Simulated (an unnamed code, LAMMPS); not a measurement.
# Molecular dynamics of glassy 69SiO2-26B2O3-2CaO-2MgO (mol %) (146 atoms)

How do the atoms of glassy 69SiO2-26B2O3-2CaO-2MgO (mol %) (146 atoms) move, and what local order do they keep?

Calculated with the unnamed code; Kohn-Sham DFT, LDA, PAW (set soft_2), plane waves.

### 1. Starting point

The cell holds 146 atoms: 29 Si, 22 B, 1 Ca, 1 Mg and 93 O. Its edges and angles: a = 12.010 Å, b = 12.010 Å, c = 12.010 Å, α = 90.0°, β = 90.0°, γ = 90.0°. 146 atoms (29 Si, 22 B, 1 Ca, 1 Mg, 93 O) placed at random at 2.16 g/cm³, melted at 3000 K for 20 ps at fixed volume with the Buckingham and Coulomb pair potential of Guillot and Sator (Geochim. Cosmochim. Acta 71, 1249 (2007)) with the boron terms of Wang et al. (J. Non-Cryst. Solids 498, 294 (2018)). Quenched from 3000 K to 300 K at 50 K/ps and fixed volume, held 10 ps at zero pressure.

Before any run, some limits are plain. The quench rate of 50 K/ps is many orders above laboratory rates, so the cell is likely richer in defects and strain than a real sample. The network of bonds at the start is that of the classical potential that made the cell. The Brillouin zone is sampled at Γ only, in a cell whose shortest periodic width is 12 Å.

### 2. Making the structure

A classical potential supplies the starting structure, since it reaches far longer times than DFT.

This step: classical MD, Buckingham and Coulomb pair potential of Guillot and Sator (Geochim. Cosmochim. Acta 71, 1249 (2007)) with the boron terms of Wang et al. (J. Non-Cryst. Solids 498, 294 (2018)) (LAMMPS 22 Jul 2025 - Update 4).

File in.lmp:

```
# melt-quench of Si29B22Ca1Mg1O93
units metal
atom_style charge
boundary p p p
region box block 0 12.6099 0 12.6099 0 12.6099
create_box 5 box
mass 1 28.0850   # Si
mass 2 10.8100   # B
mass 3 40.0780   # Ca
mass 4 24.3050   # Mg
mass 5 15.9990   # O
create_atoms 1 random 29 834285 NULL overlap 1.5 maxtry 2000
create_atoms 2 random 22 834292 NULL overlap 1.5 maxtry 2000
create_atoms 3 random 1 834299 NULL overlap 1.5 maxtry 2000
create_atoms 4 random 1 834306 NULL overlap 1.5 maxtry 2000
create_atoms 5 random 93 834313 NULL overlap 1.5 maxtry 2000
pair_style buck/coul/long 9.0
pair_coeff * * 0.0 1.0 0.0
pair_coeff 1 5 50306.10 0.161 46.2978   # Si-O
pair_coeff 2 5 206941.81 0.124 35.0018   # B-O
pair_coeff 3 5 155667.70 0.178 42.2597   # Ca-O
pair_coeff 4 5 32652.64 0.178 27.281   # Mg-O
pair_coeff 5 5 9022.79 0.265 85.0921   # O-O
pair_coeff 2 2 484.40 0.35 0.0   # B-B
pair_coeff 1 2 337.70 0.29 0.0   # Si-B
set type 1 charge 1.89
set type 2 charge 1.4175
set type 3 charge 0.945
set type 4 charge 0.945
set type 5 charge -0.945
kspace_style pppm 1.0e-4
neigh_modify delay 0 every 1 check yes
thermo_style custom step time temp pe press density
thermo_modify norm yes
# [... 17 lines left out ...]
fix md all nvt temp 3000 300 0.1
run 54000 post no
unfix md
thermo 3333
fix md all npt temp 300 300 0.1 iso 0 0 1
run 10000 post no
unfix md
write_dump all custom glass.dump id type xs ys zs modify sort id
```

Command:

```sh
> lmp -in in.lmp -log none -nocite
```

What it wrote:

```text
LAMMPS (22 Jul 2025 - Update 4)
Created orthogonal box = (0 0 0) to (12.6099 12.6099 12.6099)
Created 29 atoms
Created 22 atoms
Created 1 atoms
Created 1 atoms
Created 93 atoms
PPPM initialization ...
  G vector (1/distance) = 0.33762753
  grid = 12 12 12
  estimated relative force accuracy = 3.9569893e-05
   Step          Time           Temp          PotEng         Press         Density
         0   0              0              0.58145344     1013501.3      2.1570042
        89   0.089          0             -11.593878     -25969.484      2.1570042
89 steps with 146 atoms
Minimization stats:
[... 18 lines left out ...]
[... 1 line left out ...]
20000 steps with 146 atoms
   Step          Time           Temp          PotEng         Press         Density
[... 12 lines left out ...]
54000 steps with 146 atoms
   Step          Time           Temp          PotEng         Press         Density
[... 1 line left out ...]
     76659   76.659         321.46816     -11.834774      9510.9796      2.4629098
     79992   79.992         309.71548     -11.839339      805.02817      2.4704133
     83325   83.325         315.43442     -11.836236      17530.112      2.4987074
     85000   85             293.29537     -11.837059     -4453.4019      2.4966579
10000 steps with 146 atoms
```

### 3. Single point at the start

The forces at the start show how far the geometry lies from a minimum of this functional.

File input.yaml:

```yaml
crystal:
  lattice:
    - [12.00998, 0.0, 0.0]
    - [0.0, 12.00998, 0.0]
    - [0.0, 0.0, 12.00998]
  atoms:
    - { symbol: Si, position: [0.93556, 0.4946, 0.34778] }
    - { symbol: Si, position: [0.95514, 0.21222, 0.96245] }
    - { symbol: Si, position: [0.82567, 0.01461, 0.84299] }
    - { symbol: Si, position: [0.34399, 0.67571, 0.92666] }
    - { symbol: Si, position: [0.611, 0.05557, 0.13748] }
    - { symbol: Si, position: [0.5847, 0.21822, 0.49162] }
    - { symbol: Si, position: [0.14664, 0.5592, 0.0082] }
    - { symbol: Si, position: [0.64896, 0.01283, 0.6542] }
    - { symbol: Si, position: [0.36674, 0.31768, 0.02196] }
    - { symbol: Si, position: [0.1338, 0.23066, 0.71582] }
    - { symbol: Si, position: [0.79784, 0.68803, 0.76785] }
    - { symbol: Si, position: [0.69953, 0.69489, 0.1075] }
    - { symbol: Si, position: [0.20213, 0.19387, 0.4995] }
    - { symbol: Si, position: [0.65745, 0.35172, 0.79625] }
    - { symbol: Si, position: [0.12381, 0.75428, 0.16858] }
    - { symbol: Si, position: [0.41895, 0.29036, 0.76791] }
    - { symbol: Si, position: [0.93944, 0.18422, 0.45372] }
    - { symbol: Si, position: [0.37643, 0.0886, 0.11074] }
    - { symbol: Si, position: [0.5697, 0.75187, 0.90519] }
    - { symbol: Si, position: [0.40622, 0.87824, 0.65239] }
    - { symbol: Si, position: [0.1299, 0.68137, 0.59921] }
    - { symbol: Si, position: [0.34469, 0.07188, 0.80037] }
    - { symbol: Si, position: [0.79479, 0.71802, 0.33286] }
    - { symbol: Si, position: [0.42876, 0.57718, 0.39412] }
    - { symbol: Si, position: [0.94325, 0.13402, 0.20913] }
    - { symbol: Si, position: [0.36323, 0.83416, 0.13861] }
    - { symbol: Si, position: [0.05985, 0.97977, 0.71344] }
    - { symbol: Si, position: [0.89395, 0.31793, 0.66955] }
    - { symbol: Si, position: [0.73865, 0.45038, 0.01768] }
    - { symbol: B, position: [0.23357, 0.2221, 0.26846] }
    - { symbol: B, position: [0.10111, 0.40041, 0.19054] }
    - { symbol: B, position: [0.90661, 0.77488, 0.58946] }
    [... 108 atom lines left out ...]
    - { symbol: O, position: [0.83479, 0.90329, 0.91934] }
    - { symbol: O, position: [0.41432, 0.40311, 0.12058] }
    - { symbol: O, position: [0.55306, 0.26957, 0.77363] }
    - { symbol: O, position: [0.46648, 0.50019, 0.2916] }
    - { symbol: O, position: [0.18611, 0.26946, 0.82815] }
    - { symbol: O, position: [0.0602, 0.05548, 0.22377] }
kpoints:
  mp_grid: { grid: [1, 1, 1] }
hamiltonian:
  xc: lda
scf:
  occupations: { method: fixed }
output:
  forces: true
```

Command:

```sh
> dft run input.yaml --threads 4 --pin off --max-ram 8192MiB --backend cpu --events-out ev --progress --plain --runs-dir out
```

What it wrote:

```text
Engine: dft, aarch64-unknown-linux-gnu
Pseudopotentials: kind: paw
Pseudopotential: Si, paw, valence charge 4, recommended cutoff 420 eV (normal), Si.paw
Pseudopotential: B, paw, valence charge 3, recommended cutoff 420 eV (normal), B.paw
Pseudopotential: Ca, paw, valence charge 10, recommended cutoff 420 eV (normal), Ca.paw
Pseudopotential: Mg, paw, valence charge 10, recommended cutoff 420 eV (normal), Mg.paw
Pseudopotential: O, paw, valence charge 6, recommended cutoff 420 eV (normal), O.paw
[... 3 lines on functional and potentials left out ...]
Crystal: 146 atoms, lattice volume = 1732.315 Å³
Basis set: ecut = 420 eV, 33833 PW (Γ)
Bands: 526, of which v1, the nominal top of the filled ones, is band 380 counted from 1 (379 counted from 0)
Symmetry: 1 space group operations
Space group: P1 (ITA 1), of the structure as read, at distance tolerance 1.2e-4 Å
k-points: 1
[... 16 lines on functional and potentials left out ...]
Initial density: superposition of atomic densities (neutral atoms: chi_scale 0, normalization atom), corrected by the library's trained network
Initial wavefunctions: pseudopotential atomic-orbital guess
Functional: x = slater, c = lda
SCF iter   1: F=—  HF=-76392.624795 eV  |F-HF|=—  |Δ(HF+E_count)|=         —  Δρ=1.41e-2  dr2=3.15e0  ethr=1.77e-3  ⟨swp⟩=6.0  Hψ=1877  notcnv=0  defer=144
preconditioner: auto → Resta (q_TF=auto, 2.378 Å⁻¹)  ε∞=3.3  [insulator: Δε(μ)=3.500 eV  Ē_g=16.121 eV  n_scr=388 (ndim 8)  ℏωp=24.4 eV  f_vac=0.133  ε∞_Penn≈3.3]
SCF iter   2: F=—  HF=-76391.747016 eV  |F-HF|=—  |Δ(HF+E_count)|=   8.78e-1  Δρ=3.89e-3  dr2=1.34e-1  ethr=4.15e-4  ⟨swp⟩=3.0  Hψ=818  notcnv=0  defer=144
SCF iter   3: F=—  HF=-76391.713483 eV  |F-HF|=—  |Δ(HF+E_count)|=   3.35e-2  Δρ=1.79e-3  dr2=4.48e-2  ethr=1.76e-5  ⟨swp⟩=4.0  Hψ=670  notcnv=0  defer=117
automatic band count: iteration 3 solves 499 bands in place of 526: the levels show a gap, and the empty bands left out lie too high to hold charge; the band table lists the bands solved (type scf.n_extra_bands for more)
SCF iter   4: F=—  HF=-76391.701834 eV  |F-HF|=—  |Δ(HF+E_count)|=   1.16e-2  Δρ=7.30e-4  dr2=8.20e-3  ethr=5.90e-6  ⟨swp⟩=4.0  Hψ=678  notcnv=0  defer=117
SCF iter   5: F=—  HF=-76391.700272 eV  |F-HF|=—  |Δ(HF+E_count)|=   1.56e-3  Δρ=1.95e-4  dr2=8.30e-4  ethr=1.08e-6  ⟨swp⟩=3.0  Hψ=764  notcnv=0  defer=117
SCF iter   6: F=—  HF=-76391.700347 eV  |F-HF|=—  |Δ(HF+E_count)|=   7.48e-5  Δρ=7.95e-5  dr2=1.20e-4  ethr=1.09e-7  ⟨swp⟩=3.0  Hψ=794  notcnv=0  defer=117
SCF iter   7: F=—  HF=-76391.700346 eV  |F-HF|=—  |Δ(HF+E_count)|=   8.44e-7  Δρ=3.64e-5  dr2=2.23e-5  ethr=1.58e-8  ⟨swp⟩=3.0  Hψ=760  notcnv=0  defer=117
SCF iter   8: F=—  HF=-76391.704838 eV  |F-HF|=—  |Δ(HF+E_count)|=   4.49e-3  Δρ=8.32e-6  dr2=1.84e-6  ethr=2.94e-9  ⟨swp⟩=2.0  Hψ=759  notcnv=0  defer=117
SCF iter   9: F=—  HF=-76391.704840 eV  |F-HF|=—  |Δ(HF+E_count)|=   1.62e-6  Δρ=6.82e-6  dr2=7.00e-7  ethr=2.43e-10  ⟨swp⟩=2.0  Hψ=759  notcnv=0  defer=117
SCF iter  10: F=-76391.704840 eV  HF=-76391.704840 eV  |F-HF|=2.11e-8  |Δ(HF+E_count)|=   1.11e-9  Δρ=1.69e-6  dr2=6.20e-8  ethr=1.32e-11  ⟨swp⟩=3.0  Hψ=2015  notcnv=0
SCF 1 converged in 10 iterations: F = -76391.704840 eV  dr2 = 6.20e-8
  greatest PAW one-centre occupation: 1.000 electrons in one spin orbital (limit 2), on the Mg atom at site 52 (counted from 0), in its partial waves of l = 0
SCF converged after 10 iterations
Free energy (F): -76391.704840 eV
Harris-Foulkes:  -76391.704840 eV  (|F-HF|=2.11e-8)
Internal energy: -76391.704840 eV  (E = F + TS)
E sigma→0 (E₀):  -76391.704840 eV
Fermi energy:    3.279535 eV
--- Per-component energies (eV) ---
  E_band       = -4038.957147
  E_kinetic    = 19069.996220
  E_local      = -51949.685236  (includes V_loc(G=0)·N_el)
  E_nonlocal   = 5795.891720
  E_hartree    = 18931.160511
  E_xc         = -9162.412611
  E_vxc        = -11039.501971  (∫ρ·V_xc dr)
  E_paw        = -30559.043927  (= ΣΔE_a)
  E_vpaw       = -3778.228774  (= ΣTr[D̂ρ^β])
  E_aug_tail   = 0.242627  (compensation charges beyond the density's cutoff)
  E_ewald      = -28530.755433
  E_core_change = 12.901289  (= ΣΔE_core)
  E_smearing   = -0.000000  (= −TS)
  E_closure    = 0.000000  (closes the sum)
  Σ components = -76391.704840   (vs F -76391.704840, Δ=0.00e0)
--- Forces (eV/Å), atoms counted from 1 ---
  atom   1  Si     0.25553239    -0.78964443     3.14441032
  atom   2  Si     3.30074304    -1.17687694     0.29339243
  atom   3  Si     4.58534791    -0.69888492    -1.23540519
  atom   4  Si    -3.21044604     2.49567378     2.89234507
  atom   5  Si     1.63345037     0.13799584    -1.39946412
  atom   6  Si     0.08897581     0.42930784     0.94320589
  atom   7  Si    -0.54187680    -2.66919061     1.30896321
  atom   8  Si    -1.42434791     0.38950455    -2.22414332
  atom   9  Si     0.58562706    -2.37646649     0.71498439
  atom  10  Si    -3.26770602    -1.74537585     0.98721950
  atom  11  Si     1.67047980     1.04532805     0.19244178
  atom  12  Si     0.18026077    -0.28682529    -1.61936147
  atom  13  Si    -0.44514822    -0.92312980    -1.59376579
  atom  14  Si    -1.07521470     1.38033229    -1.91763164
[...]
atom 145  O      0.69700139     0.95215818     0.03289693
  atom 146  O     -1.24213747    -0.03830200     0.04313800
  max |Σ_I F_I| component: 4.66e-4 eV/Å
```

The job ended after 21 s (4 threads of Arm Neoverse V2, shared host; peak memory 2.2 GiB).

The run gave:

* free energy: -76391.7048 eV
* free energy per atom: -523.2309 eV/atom
* SCF cycles: 10
* r.m.s. force component: 1.08 eV/Å
* longest force: 4.99 eV/Å
* Fermi energy: 3.28 eV

The r.m.s. force component of 1.1 eV/Å sets the starting point.

Neighbours are counted within 2.16 Å (O-Si), 1.83 Å (O-B), 2.83 Å (O-Ca), 2.43 Å (O-Mg).

Length of the force by element and coordination:

| element | coordination | atoms | mean length of the force (eV/Å) | spread | least | most |
| --- | --- | --- | --- | --- | --- | --- |
| B | all | 22 | 2.13 | 0.679 | 0.258 | 3.30 |
| B | 3 | 19 | 2.16 | 0.725 | 0.258 | 3.30 |
| B | 4 | 3 | 1.95 | 0.128 | 1.82 | 2.12 |
| Ca | all | 1 | 1.23 | 0 | 1.23 | 1.23 |
| Mg | all | 1 | 1.06 | 0 | 1.06 | 1.06 |
| O | all | 93 | 1.23 | 0.648 | 0.147 | 3.43 |
| O | 2 | 84 | 1.20 | 0.659 | 0.147 | 3.43 |
| O | 3 | 9 | 1.5 | 0.449 | 0.710 | 2.17 |
| Si | all | 29 | 2.48 | 1.18 | 0.725 | 4.99 |

(Part 1 of 3 ends here.)

[Logs are printed without paths, hosts, clocks, repeated set-up lines and the standing remarks that a program may print on its own settings, such as how far it seeks lower states.]

[Hosts, paths, dates, database ids (printed as entryN), source tags and the programs' standing remarks are cut or masked in the printed files.]
